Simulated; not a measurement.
# Doping ScBi (Fm-3m) with electrons and holes

Wanted: the effect of band filling on phonon scattering in ScBi (Fm-3m).

Method: DFT PBEsol, scalar-relativistic, plane waves, PAW; PAW set soft_1.

**1. Starting point**

It takes space group Fm-3m (No. 225, cubic). The conventional cell has a = 6.024 Å, b = 6.024 Å, c = 6.024 Å, α = 90.00°, β = 90.00°, γ = 90.00°. Nearest to Sc lie 6 Bi at 3.01 Å. Nearest to Bi lie 6 Sc at 3.01 Å. Farther neighbours are not listed.

**2. Relaxation**

Lattice constant and positions set the bands and the force constants, so the cell is relaxed first.

input.yaml

```yaml
crystal:
  lattice:
    - [0.0, 3.0120973178, 3.0120973178]
    - [3.0120973178, 0.0, 3.0120973178]
    - [3.0120973178, 3.0120973178, 0.0]
  atoms:
    - { symbol: Sc, position: [0.5, 0.5, 0.5] }
    - { symbol: Bi, position: [0.0, 0.0, 0.0] }
kpoints:
  mp_grid: { grid: [8, 8, 8] }
hamiltonian:
  xc: pbesol
  pseudopotentials: { kind: paw, paw: { folder: soft_1 }, xc_functional: pbe }
scf:
  occupations: { method: gaussian, width: 0.1 }
output:
  forces: true
  stress: true
  eigenvalues: true
  write_density: true
  write_potential: true
  elf: true
  volumetric_format: npy
relax:
  adjacent_minimum: "off"
  f_tol: 0.005
  max_steps: 80
  cell: { stress_tol: 0.05 }
```

Command:

```console
$ dft run input.yaml --threads 4 --pin off --max-ram 12288MiB --backend cpu --events-out ev --progress --plain --runs-dir out
```

Numbers of over 12 decimals in the logs are rounded to 6 here.

What it wrote:

```text
[the first part of the log is left out]
  E_xc         = -235.302649
  E_vxc        = -236.115377  (∫ρ·V_xc dr)
  E_paw        = -11479.566657  (= ΣΔE_a)
  E_vpaw       = -473.117220  (= ΣTr[D̂ρ^β])
  E_aug_tail   = 0.000266  (compensation charges beyond the density's cutoff)
  E_ewald      = -2358.287244
  E_core_change = 0.218820  (= ΣΔE_core)
  E_smearing   = -0.004121  (= −TS)
  E_closure    = -0.000000  (closes the sum)
  Σ components = -14357.305387   (vs F -14357.305387, Δ=0.00e0)
--- Forces (eV/Å), atoms counted from 1 ---
  atom   1  Sc     0.00000000    -0.00000000    -0.00000000
  atom   2  Bi    -0.00000000     0.00000000     0.00000000
  max |Σ_I F_I| component: 1.33e-29 eV/Å
--- Stress (GPa, compression-positive) ---
       -0.005128      -0.000000      -0.000000
       -0.000000      -0.005128      -0.000000
       -0.000000      -0.000000      -0.005128
  P = ⅓ Tr σ = -0.0051 GPa (-0.051 kbar)
--- Band table (eV; the first three rows and the last of 29) ---
  k-point 0: bands = ["-38.6799", "-17.3949", "-17.3949", "-17.3949", "-10.9739", "-10.9739", "-10.9130", "-10.9130", "-10.9130", "-0.6552", "11.8843", "11.8843", "11.8843", "12.3249", "12.3249", "12.5087", "12.5087"]
  k-point 1: bands = ["-38.6795", "-17.4009", "-17.3971", "-17.3971", "-10.9690", "-10.9690", "-10.9116", "-10.9102", "-10.9102", "-0.5012", "10.5418", "11.1828", "11.1828", "12.0735", "12.0735", "12.4325", "13.7050"]
  k-point 2: bands = ["-38.6787", "-17.4154", "-17.4026", "-17.4026", "-10.9575", "-10.9575", "-10.9080", "-10.9030", "-10.9030", "-0.0822", "8.5727", "10.2842", "10.2842", "12.3429", "12.3429", "12.5209", "14.9711"]
  k-point 28: bands = ["-38.6770", "-17.4170", "-17.4170", "-17.4169", "-10.9724", "-10.9440", "-10.9012", "-10.9012", "-10.8784", "0.8555", "8.2225", "8.2225", "8.8094", "12.7792", "12.7792", "13.1206", "13.2125"]
--- Relaxed structure (4 steps of the walk, 4 accepted, 1 SCFs on fresh bases) ---
  F+E_penalty+E_count = -14357.30538689 eV   max|allowed force component| = 7.018e-30 eV/Å   (the final SCF, on the basis selected at the relaxed cell)
  cell:  # Å, volume = 52.4236 Å³
    - [0, 2.970518, 2.970518]
    - [2.970518, 0, 2.970518]
    - [2.970518, 2.970518, 0]
  atoms:
    - { symbol: Sc, position: [0.5, 0.5, 0.5] }
    - { symbol: Bi, position: [0, 0, 0] }
```

Elapsed: 2.3 s, on 4 threads of Arm Neoverse V2, shared host; peak memory 0.35 GiB.

Relaxation path:

```
step  energy less that of the first step (eV)  largest force component (eV/Å)  pressure (GPa)  volume (Å³)
   1                                   0.0000                          0.0000           -2.46        54.66
   2                                  -0.0098                          0.0000            1.87        51.00
   3                                  -0.0178                          0.0000           -0.12        52.52
   4                                  -0.0179                          0.0000            0.00        52.42
   5                                  -0.0178                          0.0000           -0.01        52.42
```

The log counts 1 steps on a newly chosen plane-wave basis, not all of them marked here; energy and pressure can jump at such steps.

```csv
"conventional cell, symmetrised",before,after,change
a (Å),6.024,5.941,-1.4 %
b (Å),6.024,5.941,-1.4 %
c (Å),6.024,5.941,-1.4 %
volume (Å³/atom),27.33,26.21,-4.1 %
```

Final coordinates:

```xyz
2
Lattice="0.0000 2.9705 2.9705 2.9705 0.0000 2.9705 2.9705 2.9705 0.0000" Properties=species:S:1:pos:R:3 pbc="T T T"
Sc    2.9705    2.9705    2.9705
Bi    0.0000    0.0000    0.0000
```

Numbers from this step:

```
pressure          : -0.005128 GPa
volume per atom   : 26.21 Å³/atom
metallic on mesh  : yes
gap on the k-mesh : 0 eV
```

ELF in the ac plane of the conventional cell at fractional y = 0.000, with atoms of Sc and Bi within 0.2 Å of it. It is the smooth field of the valence electrons, not physical close to the nuclei.

Ten even steps from '_' (0.10) to '@' (0.66), each cell a mean:
```
__..++##==::@@**++@@++::##**--__
::==**##==__==@@@@**....****++--
****##**--____::--..__..++##****
####**==::--========------++**##
::....::==**##########++--....::
##--__..**##**++==++**##--__..++
%%%%--..##**==....--++##==..**@@
..%%##::##**::____..==##==--@@++
++@@++::##**--____..++##==::@@**
@@**....****++--::==**##==__==@@
--..__..++##********##**--____::
====------++**######**==::--====
######++--....::::....::==**####
==++**##--__..++##--__..**##**++
..--++##==..**@@%%%%--..##**==..
__..==##==--@@++..%%##::##**::__
```
Columns run along a (5.9 Å), rows up along c (5.9 Å), edges of the conventional cell, whose origin can differ from the input's. Atoms in or near the plane, at fractional coordinates: Sc at (0.50, 0.00), Sc at (0.00, 0.50), Bi at (0.00, 0.00), Bi at (0.50, 0.50).

Valence density in the ac plane of the conventional cell at fractional y = 0.000, with atoms of Sc and Bi within 0.2 Å of it. It is the smooth field of the valence electrons, not physical close to the nuclei.

Ten even steps from '0' (0.1 e/Å³) to '9' (8.1 e/Å³), each cell a mean:
```
8510002784000037
3200000231000013
0000000000000000
0000000000000000
0000000000000000
1000000111000000
5200002553100014
9510003895100038
8400003785100027
3100001332000002
0000000000000000
0000000000000000
0000000000000000
1100000010000001
5310001452000025
9510003895100038
```
Columns run along a (5.9 Å), rows up along c (5.9 Å), edges of the conventional cell, whose origin can differ from the input's. Atoms in or near the plane, at fractional coordinates: Sc at (0.50, 0.00), Sc at (0.00, 0.50), Bi at (0.00, 0.00), Bi at (0.50, 0.50).

Electrostatic potential energy in the ac plane of the conventional cell at fractional y = 0.000, with atoms of Sc and Bi within 0.2 Å of it. With pseudopotentials it is smooth inside the atoms' cores, unlike the true potential.

Ten even steps from '_' (-46 eV) to '@' (13 eV), each cell a mean:
```
__..==%%@@##==____::**%%@@**::__
::--##@@@@%%**==--++%%@@@@%%++::
**##@@@@@@@@%%####%%@@@@@@@@%%**
@@@@@@@@@@@@@@@@@@@@@@@@@@@@@@@@
%%@@@@@@@@@@@@%%%%%%@@@@@@@@@@%%
**##%%@@@@@@##====**%%@@@@@@%%**
..==##@@@@##--..__::**%%@@%%++::
__..**%%@@**::______==%%@@##--__
__::**%%@@**::____..==%%@@##==__
--++%%@@@@%%++::::--##@@@@%%**==
##%%@@@@@@@@%%****##@@@@@@@@%%##
@@@@@@@@@@@@@@@@@@@@@@@@@@@@@@@@
%%%%@@@@@@@@@@%%%%@@@@@@@@@@@@%%
==**%%@@@@@@%%****##%%@@@@@@##==
__::**%%@@%%++::..==##@@@@##--..
____==%%@@##--____..**%%@@**::__
```
Columns run along a (5.9 Å; values clipped at the 3rd and 97th percentile), rows up along c (5.9 Å), edges of the conventional cell, whose origin can differ from the input's. Atoms in or near the plane, at fractional coordinates: Sc at (0.50, 0.00), Sc at (0.00, 0.50), Bi at (0.00, 0.00), Bi at (0.50, 0.50).

The largest force is now zero by symmetry and the largest stress component 0.0051 GPa, small enough for phonons.

**3. Resistivity: q 2×2×2, k 6×6×6, scattering 12×12×12**

Phonons, couplings and the Boltzmann equation in one run.

input.yaml

```yaml
crystal:
  lattice:
    - [0.0, 2.9705178675, 2.9705178675]
    - [2.9705178675, 0.0, 2.9705178675]
    - [2.9705178675, 2.9705178675, 0.0]
  atoms:
    - { symbol: Sc, position: [0.5, 0.5, 0.5] }
    - { symbol: Bi, position: [0.0, 0.0, 0.0] }
kpoints:
  mp_grid: { grid: [6, 6, 6] }
hamiltonian:
  xc: pbesol
  pseudopotentials: { kind: paw, paw: { folder: soft_1 }, xc_functional: pbe }
scf:
  occupations: { method: methfessel_paxton, width: 0.2 }
output:
  eigenvalues: true
phonons:
  method: dfpt
  qmesh: [2, 2, 2]
  temperatures: { t_max: 1000, t_step: 50 }
  qpath:
    path:
      - [[0.0, 0.0, 0.0], [0.5, 0.0, 0.5], [0.625, 0.25, 0.625]]
      - [[0.375, 0.375, 0.75], [0.0, 0.0, 0.0], [0.5, 0.5, 0.5], [0.5, 0.25, 0.75], [0.5, 0.0, 0.5]]
    npoints: 10
  electrical_resistivity:
    mesh: [12, 12, 12]
    temperatures: [20.0, 50.0, 77.0, 100.0, 150.0, 200.0, 300.0, 400.0, 600.0, 800.0]
```

What it wrote:

```text
[...]
Crystal: 2 atoms, lattice volume = 52.424 Å³
Basis set: ecut = 420 eV, 965 PW (Γ), exchange–correlation on 60×60×60 points (8 copies of the dense FFT grid, shifted against one another)
Bands: 17, of which v1, the nominal top of the filled ones, is band 13 counted from 1 (12 counted from 0)
Symmetry: 48 space group operations
k-points: 16 of 216
[...]
SCF iter   1: F=—  HF=-14357.527365 eV  |F-HF|=—  |Δ(HF+E_count)|=         —  Δρ=3.66e-2  dr2=1.01e0  ethr=3.10e-3  ⟨swp⟩=5.0  Hψ=1150  notcnv=0
[...]
SCF iter   8: F=-14357.299871 eV  HF=-14357.299871 eV  |F-HF|=3.64e-12  |Δ(HF+E_count)|=  2.36e-10  S|Δr|=    0.00e0  Δρ=1.48e-7  dr2=5.41e-12  ethr=1.00e-12  ⟨swp⟩=4.2  Hψ=1287  notcnv=0
SCF 1 converged in 8 iterations: F = -14357.299871 eV  dr2 = 5.41e-12
[...]
iter 1 solved again at ethr=9.43e-8 eV; its pass at ethr=3.10e-3 eV (dr2=2.45e-5 eV) is discarded
SCF iter   1: F=—  HF=-14357.299889 eV  |F-HF|=—  |Δ(HF+E_count)|=         —  Δρ=7.89e-7  dr2=1.95e-10  ethr=9.43e-8  ⟨swp⟩=3.1  Hψ=1956  notcnv=0
eigensolver tolerance schedule: the retry pair's looser diagonalisation over-reported the residual by 126109.98 of it (diagonalisation noise at an unbounded share of the residual, at the tolerance the schedule requests for it); recorded, not acted on — ethr = c·dr2/N_el stays at c = 1.0e-1
[...]
SCF iter   2: F=—  HF=-14357.299871 eV  |F-HF|=—  |Δ(HF+E_count)|=   1.79e-5  S|Δr|=    0.00e0  Δρ=6.29e-7  dr2=1.67e-10  ethr=1.00e-12  ⟨swp⟩=2.9  Hψ=660  notcnv=0
[...]
SCF iter   4: F=-14357.299871 eV  HF=-14357.299871 eV  |F-HF|=7.28e-12  |Δ(HF+E_count)|=  7.28e-12  S|Δr|=    0.00e0  Δρ=1.29e-7  dr2=4.46e-12  ethr=1.00e-12  ⟨swp⟩=1.1  Hψ=610  notcnv=0
SCF 2 converged in 4 iterations: F = -14357.299871 eV  dr2 = 4.46e-12
phonons: the bands overlap, so this run is a metal and interpolates without the dipole-dipole term. If the crystal is really an insulator or semiconductor, its LO-TO splitting is missing
NSCF: frozen V_eff on 16 k-points
[...]
DFPT response loops at q = (0, 0, 0) (fractional): preconditioner auto → Kerker (q_TF=auto, 2.427 Å⁻¹) (partly filled bands, converged f_vac=0.000); β = 1.00, the filter's whole step (`scf.mixing.beta` (0.50) is not read by the response loops under this deck's `scf.mixing.preconditioner`; to damp them name `kerker` or `kerker_dos`, under which they read `scf.mixing.beta`, and type it under 1.00, their step now; both keys bind the ground state too); Broyden in place of MSR1
[...]
SCF iter   1: F=—  HF=-14357.527365 eV  |F-HF|=—  |Δ(HF+E_count)|=         —  Δρ=3.66e-2  dr2=1.01e0  ethr=3.10e-3  ⟨swp⟩=5.0  Hψ=1150  notcnv=0
[...]
SCF iter   8: F=-14357.299871 eV  HF=-14357.299871 eV  |F-HF|=0.00e0  |Δ(HF+E_count)|=  2.36e-10  S|Δr|=    0.00e0  Δρ=1.48e-7  dr2=5.42e-12  ethr=1.00e-12  ⟨swp⟩=1.9  Hψ=815  notcnv=0
SCF 3 converged in 8 iterations: F = -14357.299871 eV  dr2 = 5.42e-12
[...]
SCF converged after 8 iterations
Stability not checked: this state was not tested for a lower state beside it, because cold or Methfessel-Paxton smearing, or corrected tetrahedra, fill the levels in a way that the test cannot read (fill_not_monotonic; see scf.lower_state_search)
Free energy (F): -14357.299871 eV
[...]
Internal energy: -14357.296883 eV  (E = F + TS)
E sigma→0 (E₀):  -14357.299124 eV
Entropy (-TS):   -0.002988 eV (-1.494 meV/atom)
Fermi energy:    11.017180 eV
Step filling:    the computed levels leave a gap of 0.0000 eV = 0.0 smearing widths at the electron count; against every level under it full and every level over it empty, smearing changes F+E_penalty+E_count by -2.659 meV and its σ→0 estimate by -1.912 meV
[...]
--- Band table (eV; the first three rows and the last of 16) ---
  k-point 0: bands = [... 9 lower, -0.6544, 11.8865, 11.8865, 11.8865, 12.3272, 12.3272, 12.5094, 12.5094]
  k-point 1: bands = [... 9 lower, -0.3854, 9.8683, 10.8541, 10.8541, 12.1481, 12.1481, 12.4436, 14.1428]
  k-point 2: bands = [... 9 lower, 0.2719, 7.4813, 9.8631, 9.8631, 12.5703, 12.5703, 12.6975, 15.5054]
  k-point 15: bands = [... 9 lower, 0.8233, 7.7945, 8.8217, 9.0838, 12.2158, 13.0770, 13.0848, 13.2156]
--- Phonons (Γ-DFPT): 2 representative perturbations + reference (Σ response iterations 8) ---
  ASR residual: 2.922e-5 → 0.000e0 eV/Å²; symmetrization residual: 2.924e-7 eV/Å²
  ASR residual per site (eV/Å²): 2.28e-5 2.92e-5
  Γ frequencies (cm⁻¹): 0.00 0.00 0.00 198.76 198.76 198.76
--- Phonons (arbitrary-q DFPT): 3 irreducible q on the 2×2×2 mesh ---
  q = [0.0000, 0.0000, 0.0000] (star 1, of the zone-centre solve; hermiticity 1.09e-7, symmetrization 6.28e-13): -0.00 0.00 0.00 198.76 198.76 198.76
  q = [0.0000, 0.0000, -0.5000] (star 4, 2 solved perturbations on 68 of 216 k-point pairs; hermiticity 8.14e-14, symmetrization 4.67e-13): 89.84 89.84 105.38 158.53 158.53 222.74
  q = [0.0000, -0.5000, -0.5000] (star 3, 4 solved perturbations in 152 linear systems a pass and spin channel, the states on 46 of 216 k-point pairs; hermiticity 6.54e-8, symmetrization 1.31e-12): 45.35 50.32 50.32 181.48 181.48 193.27
  sum rule: each row above includes the acoustic sum rule's correction from the zone centre's row sums; it moved no ω² by more than (0.37 cm⁻¹)²
  mesh force constants: q→R imaginary residual 4.26e-17; ASR residual 2.922e-5 → 0.000e0 eV/Å²; symmetrization residual 4.441e-15 eV/Å²
  interpolated dispersion: 62 rows × 6 modes
  density of states and harmonic sums: on the 18×18×18 q-mesh, interpolated from the force constants of a 2×2×2 supercell (no non-analytic term)
  largest difference from the sums on the solved wave vectors: F 8.09e-2 eV, S 1.13e-4 and C_V 3.23e-5 eV/K
  zero-point energy: 0.047650 eV/cell   skipped modes (ω ≤ 0): 3   left out of the sums: 8.57e-5 of the cell's modes: C_V's classical limit lies that fraction below 3 k_B per atom; for a crystal, a wire or a layer, F and S can be off by more, and a phonons.interpolated_qmesh denser along its periods is the remedy for the sampling
--- Electrical resistivity: potentials and phonons of a 2×2×2 supercell ---
  scattering by harmonic phonons alone, with no dipole-dipole term; scattering by other electrons, impurities, surfaces and spin disorder is left out, and so is spin–orbit coupling
  the resistivity is that of a variational response, whose dependence on the energy is improved iteratively
  at the Fermi level of each mesh (of a tensor a third of its trace):
           mesh   spin    states/(eV spin)  plasma energy (eV)         λ      λ_tr    ħω_log (meV)
       12×12×12                     0.1914              2.7007    0.1178    0.1301          13.776
          6×6×6                     0.1823              2.1505    0.1089    0.1171          15.098
          3×3×3                     0.2933              1.2399    0.0675    0.0921          15.796
  resistivity on the deck's mesh, µΩ·cm:
     T (K)       trace/3  mesh converged            xx            yy            zz    lowest order   relaxation time
     20.00     1.3609e-1             yes     1.3609e-1     1.3609e-1     1.3609e-1       1.8985e-1         1.4929e-1
     50.00      1.2298e0              no      1.2298e0      1.2298e0      1.2298e0        1.4066e0          1.1924e0
     77.00      2.9582e0              no      2.9582e0      2.9582e0      2.9582e0        3.2576e0          2.8183e0
    100.00      4.7782e0              no      4.7782e0      4.7782e0      4.7782e0        5.0795e0          4.5146e0
    150.00      8.8874e0              no      8.8874e0      8.8874e0      8.8874e0        9.1047e0          8.3327e0
    200.00      1.2837e1              no      1.2837e1      1.2837e1      1.2837e1        1.3008e1          1.2007e1
    300.00      2.0360e1              no      2.0360e1      2.0360e1      2.0360e1        2.0537e1          1.9013e1
    400.00      2.7642e1              no      2.7642e1      2.7642e1      2.7642e1        2.7883e1          2.5798e1
    600.00      4.1974e1              no      4.1974e1      4.1974e1      4.1974e1        4.2458e1          3.9157e1
    800.00      5.6225e1              no      5.6225e1      5.6225e1      5.6225e1        5.7174e1          5.2456e1
  mean free path at 20 K (of a tensor a third of its trace): 3944 nm by what each carries, 3200 by the Fermi surface alone
  Hall coefficient in a weak field at 20 K (a third of the trace): 2.145e-10 m³/C (how far it moves between the two finest meshes is not known); by each state's relaxation time: -5.941e-10 m³/C; by a constant relaxation time: 4.781e-10 m³/C
[...]
the resistivity times a path that all electrons share, by the Fermi surface of the deck's mesh alone (a third of the trace): 4.354e-15 Ω·m²
  not converged in the mesh (λ; λ_tr; the resistivity at 50 K by 27.47 %; the resistivity at 77 K by 35.58 %; the resistivity at 100 K by 38.38 %; the resistivity at 150 K by 40.97 %; the resistivity at 200 K by 42.19 %; the resistivity at 300 K by 43.60 %; the resistivity at 400 K by 44.63 %; the resistivity at 600 K by 45.99 %; the resistivity at 800 K by 46.51 %): between neighbouring meshes, the two finest first, [...]
  vibrations of 8 cells: unjudged by the run; compare a larger repeat
  the changes of the potential over all sites missed a rigid shift's by 0.00 % (the site terms' by 0.02 %)
  at the force constants' own smearing the fine mesh and the k-points of their solves give squared frequencies that differ by 6.3 % of the larger at the most, at (0, -0.5, -0.5)
```

Run time: 25 s. Hardware: 4 threads; peak memory 1.1 GiB; 92 s of CPU time.

Numbers from this step:

```
zero point energy                                                              : 0.04765 eV/cell
share of imaginary modes in the plain interpolation between solved wavevectors : 0
highest frequency, solved or plainly interpolated                              : 222.7 cm⁻¹
Debye temperature (second moment)                                              : 262 K
resistivity at 300 K                                                           : 20.36 μΩ cm
coupling constant λ                                                            : 0.1178
density of states at the Fermi level                                           : 0.1914 states/eV a spin and cell
log mean phonon energy ħω_log                                                  : 13.78 meV
transport coupling constant λ_tr                                               : 0.1301, 0.1301, 0.1301 (xx, yy, zz)
Drude plasma energy                                                            : 2.701, 2.701, 2.701 eV (xx, yy, zz)
resistivity times mean free path                                               : 43.54, 43.54, 43.54 × 10⁻¹⁶ Ω m² (xx, yy, zz)
second-moment phonon energy ħω₂                                                : 18.69 meV, from the broadened α²F curve
coupling λ by branch                                                           : 0.0168, 0.0176, 0.0139, 0.023, 0.0241, 0.0223 (branches by rank of frequency)
```

Solved on the 2×2×2 mesh alone; all other wavevectors are interpolated. Phonon branches along the path, in cm⁻¹:

```csv
point,branch 1,branch 2,branch 3,branch 4,branch 5,branch 6
Γ,0,0,0,199,199,199
halfway,43,43,92,181,193,193
X,45,50,50,182,182,193
halfway,48,55,60,178,184,193
U,52,66,78,169,190,193
jump to K,52,66,78,169,190,193
halfway,48,77,91,165,196,202
Γ,0,0,0,199,199,199
halfway,60,60,78,181,181,210
L,90,90,105,158,158,223
halfway,74,74,94,163,177,209
W,54,54,88,171,190,190
halfway,49,53,71,177,185,193
X,45,50,50,182,182,193
```

The phonon branches as a text plot (rows in cm⁻¹):

```
    218 |                                    ********
    209 |                                  **        **
    200 |******             ***************            **
    190 |  **  ****************     *     **             ********
    181 |    ***********          **        *         ***     ***
    172 |               ***      *           **     **   *****
    162 |                  *    *              **********
    153 |                   ****
    144 |
    135 |
    125 |
    116 |
    107 |                                       ***
     97 |                   ****              **   ****
     88 |    ****          * ****            * ******  *****
     79 |        *       ****   **          * *      **     **
     70 |   *     **    * *                * *        **
     60 |              ***  *    ***        *           *     *
     51 |  *    ************ **** **      **             ********
     42 |    ***     **          *  *     *                    **
     32 |   *                     ***    *
     23 | **                        **   *
     14 | *                          *  *
      5 |*                            **
         Γ           X  U|K            Γ         L        W     X
```

[end of part 1 of 5]

[Logs are printed without paths, hosts, clocks, repeated set-up lines and the standing remarks that a program may print on its own settings, such as how far it seeks lower states.]

[Hosts, paths, dates, database ids (printed as entryN), source tags and the programs' standing remarks are cut or masked in the printed files.]
